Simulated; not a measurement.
# The self-interstitial Sc_i (6-fold void) in MgSc2S4 (Fd-3m) at charge +1, part 2 of 2

How does the lattice of MgSc2S4 (Fd-3m) respond to Sc_i (6-fold void) at charge +1, and which states lie at the filling edge? The model is a cell of 56 host atoms with 1 Sc put in.

Plane-wave PAW DFT, PBEsol; relaxation and single points of a defect supercell at fixed charge in a uniform background.

So far: Set-up; Relaxation, PBEsol.

## 3. Single point

Level of this step: plane-wave PAW DFT, PBEsol; single point of a charged defect supercell on the structure relaxed with PBEsol.

The relaxed structure is kept and the sampling changed to a 2×2×2 shifted mesh. This run also reports how far each state near the gap is spread.

The sampling is now a 2×2×2 shifted mesh.

The input, qp1.point/input.yaml:

```yaml
crystal:
  checkpoint: "../qp1.relax.run"
  host: checkpoint
total_charge: 1
basis:
  ecutwfc: 420
  xc_grid: 2
hamiltonian:
  xc: pbesol
kpoints:
  mp_grid: { grid: [2, 2, 2], shift: [0.5, 0.5, 0.5] }
scf:
  occupations: { method: fermi_dirac, width: 0.01 }
  max_iter: 80
output:
  forces: true
  eigenvalues: true
  charged_corrections:
    epsilon: 6.61
    static_epsilon: 15.67
    defect_position: [0.25, 0.25, 0.007651]
  eigenstates: { localisation: true }
  populations: true
  band_densities: [{ bands: [v1, v1] }, { bands: [c1, c1] }]
  write_density: true
  write_potential: true
  volumetric_format: npy
  elf: true
checkpoint:
  read: "../qp1.relax.run"
  write: "../qp1.point.run"
  compress: false
  write_wavefunctions: false
  write_every: 100000
```

On the command line:

```sh
dft run input.yaml --threads 4 --pin off --max-ram 14131MiB --backend cpu --events-out ev --progress --plain --runs-dir out
```

Numbers of over 12 decimals in the logs are rounded to 6 here.

The program printed:

```text
[...]
crystal.checkpoint: the structure is that of <dir>, a `relax` run, at its step 37: its result, under pbesol at a charge of 1 e; 57 atoms read, 0 with a starting moment; crystal.structure_sha256 for this input is
[...]
Crystal: 57 atoms, lattice volume = 1184.527 Å³
Basis set: ecut = 420 eV, 23031 PW (Γ), exchange–correlation on 144×144×144 points (8 copies of the dense FFT grid, shifted against one another)
Bands: 286, of which v1, the nominal top of the filled ones, is band 229 counted from 1 (228 counted from 0)
Symmetry: 1 space group operations
[...]
k-points: 4 of 8 (time reversal used)
[...]
SCF iter   9: F=-79617.267405 eV  HF=-79617.267405 eV  |F-HF|=1.61e-8  |Δ(HF+E_count)|=   2.42e-9  Δρ=1.32e-6  dr2=4.47e-8  ethr=2.18e-11  ⟨swp⟩=6.5  Hψ=6945  notcnv=0
SCF 1 converged in 9 iterations: F = -79617.267405 eV  dr2 = 4.47e-8
[...]
SCF converged after 9 iterations
Free energy (F): -79617.267405 eV
[...]
Internal energy: -79617.266849 eV  (E = F + TS)
E sigma→0 (E₀):  -79617.267127 eV
Entropy (-TS):   -0.000557 eV (-0.010 meV/atom)
Fermi energy:    7.935261 eV
[...]
--- Forces (eV/Å), atoms counted from 1 ---
  atom   1  Mg    -0.00099242    -0.00232599    -0.00584314
  atom   2  Mg     0.01074814    -0.00655276    -0.00220247
  [... 1 atom left out ...]
  atom   4  Mg    -0.00750606    -0.01722701    -0.00466048
  atom   5  Mg     0.00952249     0.00299922     0.00635128
  [... 11 atoms left out ...]
  atom  17  Sc    -0.01822572     0.02007518    -0.01337731
  [... 3 atoms left out ...]
  atom  21  Sc     0.01530805    -0.01178947    -0.01264459
  [... 3 atoms left out ...]
  atom  25  S      0.00528316     0.01238494     0.00417877
  [... 3 atoms left out ...]
  atom  29  S     -0.00164418    -0.02633245    -0.00962454
  [... 19 atoms left out ...]
  atom  49  S     -0.02496429    -0.02521374     0.01139112
  [... 3 atoms left out ...]
  atom  53  S      0.00445209     0.01026914     0.00054834
  [... 3 atoms left out ...]
  atom  57  Sc     0.01055326     0.02428250     0.00911811
  max |Σ_I F_I| component: 3.49e-5 eV/Å
--- Charged-cell corrections in eV (Makov–Payne, q = +1.000 e, ε = 6.610 of the electrons, 15.670 with the ions) ---
[...]
E_corr1          = +0.292086  (monopole, q²α_M/2εL)
  F Makov-Payne    = n/a  (the rows are of the electrons' constant alone; dft place-levels tells what screens the charge)
[...]
--- Band table (eV) ---
[...]
[... further k-points left out ...]
--- Löwdin populations: 57 sites ---
  site symbol       q [e]
     0     Mg      8.5633
     1     Mg      8.5687
  [... 1 atom left out ...]
     3     Mg      8.5440
     4     Mg      8.5456
  [... 11 atoms left out ...]
    16     Sc     10.1939
  [... 3 atoms left out ...]
    20     Sc     10.2034
  [... 3 atoms left out ...]
    24      S      6.4730
  [... 3 atoms left out ...]
    28      S      6.6524
  [... 19 atoms left out ...]
    48      S      6.6876
  [... 3 atoms left out ...]
    52      S      6.6053
  [... 3 atoms left out ...]
    56     Sc     10.3448
  spilling = 0.005227 (of n_electrons = 458.000000)
--- Band densities, each state counted as filled ---
  window                                       electrons  max residual (eV)  cut levels
  bands: [v1, v1]                               2.000000             3.1e-9           0
  bands: [c1, c1]                               2.000000             4.7e-6           0
```

It took 2.3 min on 4 threads of Arm Neoverse V1, shared host; peak memory 5.7 GiB.

Under PBEsol at a 2×2×2 shifted mesh the largest force component on this structure is 0.04 eV/Å.

States next to the filling edge at the first k-point, on the run's own zero (eigenstates.tsv). The participation number counts the atoms that a state is spread over, of 57; bands count from 0.

```csv
spin,band,energy (eV),occupation,participation,largest share on,share
both,223,5.658,2.00,34.4,S37,0.05
both,224,5.738,2.00,30.7,S30,0.05
both,225,5.766,2.00,30.8,S30,0.07
both,226,6.008,2.00,35.3,S32,0.06
both,227,6.069,2.00,29.6,S32,0.07
both,228,7.878,1.99,21.9,Sc57,0.13
both,229,7.994,0.01,22.7,Sc57,0.10
both,230,8.036,0.00,23.1,Sc14,0.10
both,231,8.309,0.00,30.6,Sc23,0.06
both,232,8.318,0.00,26.6,Sc16,0.08
both,233,8.335,0.00,25.7,Sc16,0.08
```

Under PBEsol at the first k-point of a 2×2×2 shifted mesh, the highest filled state is spread over 22 of 57 atoms, and the lowest empty one, 0.12 eV above it, is spread over 23 of 57 atoms.

Löwdin populations of the atoms near the centre, and their excess over far atoms of the same element, which can also hold differences between inequivalent host sites (the log counts sites from 0):

```csv
atom,distance from the centre (Å),electrons,excess
Sc57,2.07,10.345,0.165
S53,2.21,6.605,-0.091
S29,2.22,6.652,-0.044
S25,2.28,6.473,-0.223
S49,2.36,6.688,-0.009
Sc21,2.36,10.203,0.023
Sc17,2.39,10.194,0.014
Mg1,3.72,8.563,-0.002
```

Smooth density of the highest filled band in the ab plane at fractional z = 0.008, through the centre, with atoms of Mg within 0.45 Å of it.

Ten steps, logarithmic in the rise over the least value, from '_' (0.00 × 1e-2 Å⁻³) to '@' (2.22 × 1e-2 Å⁻³), each cell a mean:
```
----====::..__........--==++++====--..__..::..______::::::--
--======::..__........--======----::......::..______..::::::
--------::____..::::::..::::::::..............________..::::
........______..::------::..................______________..
________..........::======--::::........____________________
....::::::::......::--------::......________________________
..::--====----::..::::::::::....__________________..........
__..--==++++==--::::::::::..__________________..::::::....__
..::..::++**++==----::::....__......________..::----::..__..
++++++--::++++==--::::..::::::::::::..______::------::..::==
**##**++::--====--....--++++==--::....____..::------::::==++
######**--..----::__::++####**====........::--====--..--++**
######**==::--==--..--##%%@@%%##++--..::--==++++++--::==**##
##%%%%##==--++++++::==##@@@@@@%%**==::--==++******++--++####
######**--==******++--##@@@@@@%%**==--==++++**######--++**##
++++++==--++**####**====##%%##**==::--==++++++**####==--==++
::::....--++++******++----++==--::..::--======++++++--......
______..::--==++++++++==::......__..::::------------::..____
________..::----========::..........::----::::::::....______
....______..::::--====--::..........::====--::::..______....
----::..____..::--==--::::--==----....======--::..__..------
======--..____::----::::==++++++++==::::====--::____--======
--====--::____..::::..--++******++++--..::----..__..--======
==----==::..__........--==++++++++==::__..::::..____::------
```
Columns run along a (10.6 Å), rows up along b (10.6 Å). Atoms in or near the plane, at fractional coordinates: Mg at (0.00, 0.00), Mg at (0.52, 0.51).

Smooth density of the lowest empty band in the ab plane at fractional z = 0.008, through the centre, with atoms of Mg within 0.45 Å of it.

Values in units of 1e-3 Å⁻³, 13 rows by 16 columns, each cell a mean:
```
0.5 0.9 0.5 0.1 0.1 0.5 2.2 2.0 1.1 0.5 0.1 0.1 0.0 0.1 0.2 0.3
0.2 0.3 0.1 0.0 0.0 0.3 0.9 0.7 0.4 0.3 0.2 0.2 0.1 0.0 0.1 0.1
0.6 0.7 0.3 0.0 0.1 0.8 3.7 3.3 1.6 0.7 0.2 0.3 0.2 0.1 0.1 0.4
2.9 2.6 0.6 0.3 0.1 0.5 2.3 2.4 1.3 0.5 0.1 0.2 0.5 0.3 0.5 1.9
3.0 2.3 0.7 1.1 0.3 0.3 1.8 1.9 0.9 0.3 0.1 0.3 1.0 1.2 0.5 2.1
0.4 0.5 1.2 1.0 0.4 0.3 0.6 0.6 0.3 0.1 0.1 0.2 0.5 0.7 0.2 0.3
0.2 0.5 0.9 1.0 1.1 1.4 1.4 0.6 0.2 0.2 0.3 0.3 0.3 0.4 0.3 0.1
1.7 1.1 1.3 3.3 3.6 2.9 1.1 0.7 0.4 0.4 0.9 1.3 2.6 3.6 0.8 1.1
7.5 5.8 1.2 3.7 4.0 1.3 6.0 6.4 2.6 0.6 1.0 2.5 4.9 4.4 2.2 6.0
4.6 3.3 0.5 1.1 1.3 1.0 7.5 8.4 4.6 1.5 0.3 1.5 1.9 0.7 1.6 4.0
1.0 0.6 0.1 0.3 0.5 0.6 2.6 3.6 3.4 2.1 0.4 0.9 0.5 0.2 0.6 0.9
0.1 0.1 0.1 0.2 0.5 1.4 1.7 0.8 0.5 0.5 0.5 0.4 0.1 0.1 0.1 0.1
0.4 0.6 0.4 0.1 0.2 1.0 2.8 2.7 1.8 1.0 0.3 0.1 0.0 0.0 0.3 0.3
```
Columns run along a (10.6 Å), rows up along b (10.6 Å). Atoms in or near the plane, at fractional coordinates: Mg at (0.00, 0.00), Mg at (0.52, 0.51).

ELF in the ab plane at fractional z = 0.008, through the centre, with atoms of Mg within 0.45 Å of it. It is the smooth field of the valence electrons, not physical close to the nuclei.

Values, 13 rows by 16 columns, each cell a mean:
```
0.26 0.20 0.32 0.12 0.08 0.20 0.22 0.12 0.17 0.42 0.46 0.22 0.05 0.15 0.16 0.21
0.17 0.60 0.65 0.33 0.13 0.29 0.33 0.20 0.33 0.69 0.71 0.37 0.10 0.35 0.44 0.15
0.10 0.36 0.44 0.24 0.08 0.18 0.23 0.14 0.20 0.46 0.45 0.18 0.06 0.16 0.18 0.07
0.07 0.11 0.13 0.07 0.07 0.16 0.17 0.08 0.04 0.09 0.10 0.05 0.06 0.21 0.25 0.15
0.16 0.24 0.26 0.14 0.20 0.54 0.62 0.31 0.07 0.24 0.30 0.11 0.22 0.60 0.64 0.42
0.14 0.22 0.25 0.14 0.17 0.47 0.55 0.19 0.23 0.12 0.19 0.08 0.22 0.57 0.58 0.34
0.10 0.19 0.19 0.10 0.06 0.13 0.20 0.17 0.34 0.15 0.15 0.06 0.08 0.19 0.20 0.12
0.23 0.50 0.52 0.28 0.14 0.26 0.36 0.22 0.18 0.49 0.59 0.24 0.11 0.22 0.25 0.18
0.24 0.56 0.59 0.32 0.17 0.27 0.29 0.18 0.21 0.53 0.57 0.26 0.10 0.20 0.24 0.17
0.08 0.18 0.20 0.10 0.08 0.16 0.17 0.08 0.07 0.16 0.17 0.08 0.06 0.12 0.12 0.07
0.06 0.17 0.20 0.09 0.16 0.44 0.48 0.26 0.13 0.25 0.25 0.11 0.19 0.46 0.47 0.20
0.08 0.32 0.37 0.12 0.24 0.60 0.63 0.39 0.18 0.30 0.32 0.16 0.22 0.59 0.66 0.25
0.33 0.11 0.12 0.05 0.12 0.31 0.34 0.19 0.09 0.16 0.18 0.09 0.07 0.22 0.20 0.26
```
Columns run along a (10.6 Å), rows up along b (10.6 Å). Atoms in or near the plane, at fractional coordinates: Mg at (0.00, 0.00), Mg at (0.52, 0.51).

## 4. What came out

```yaml
charge: +1
total_moment: none, the run has no spin polarisation
energy_gained_in_the_first_finished_relaxation_of_this_state_as_set_up: 6.07 eV, from the start as set up
largest_displacement_from_the_places_given_at_the_start: 2.07 Å
neighbours_of_sc57: S 2.50, S 2.57, S 2.57, S 2.70, S 2.72, S 2.75 Å
highest_filled_state_at_the_first_k_point: spread over 22 of 57 atoms
lowest_empty_state_at_the_first_k_point: 0.12 eV above it, spread over 23 of 57 atoms
```

At charge +1 the cell relaxes by 6.07 eV from its start (a figure that depends in part on that start) in its first finished relaxation; after the last one (PBEsol) atoms stand up to 2.07 Å from the places given at the start; at the first k-point the highest filled state is spread over 22 of 57 atoms and the lowest empty one lies 0.12 eV above it. The energy fell by 6.071 eV from the randomly displaced start; against the sites as typed, Sc57 ends farthest off, by 2.07 Å, once the mean shift is taken out. Sc57 ends 2.07 Å from where it was put, so the defect's name tells the start alone. Keep in mind: PBEsol makes the gap too small and tends to spread out bound carriers.

[Logs are printed without paths, hosts, clocks, repeated set-up lines and the standing remarks that a program may print on its own settings, such as how far it seeks lower states.]

[Hosts, paths, dates, database ids (printed as entryN), source tags and the programs' standing remarks are cut or masked in the printed files.]

[A defect's name tells the site on which it was built; relaxed atoms can leave that site.]

[For some hosts the program warned that the k-mesh of the response run may be too coarse for force constants and the static dielectric constant; such warnings are not shown here.]
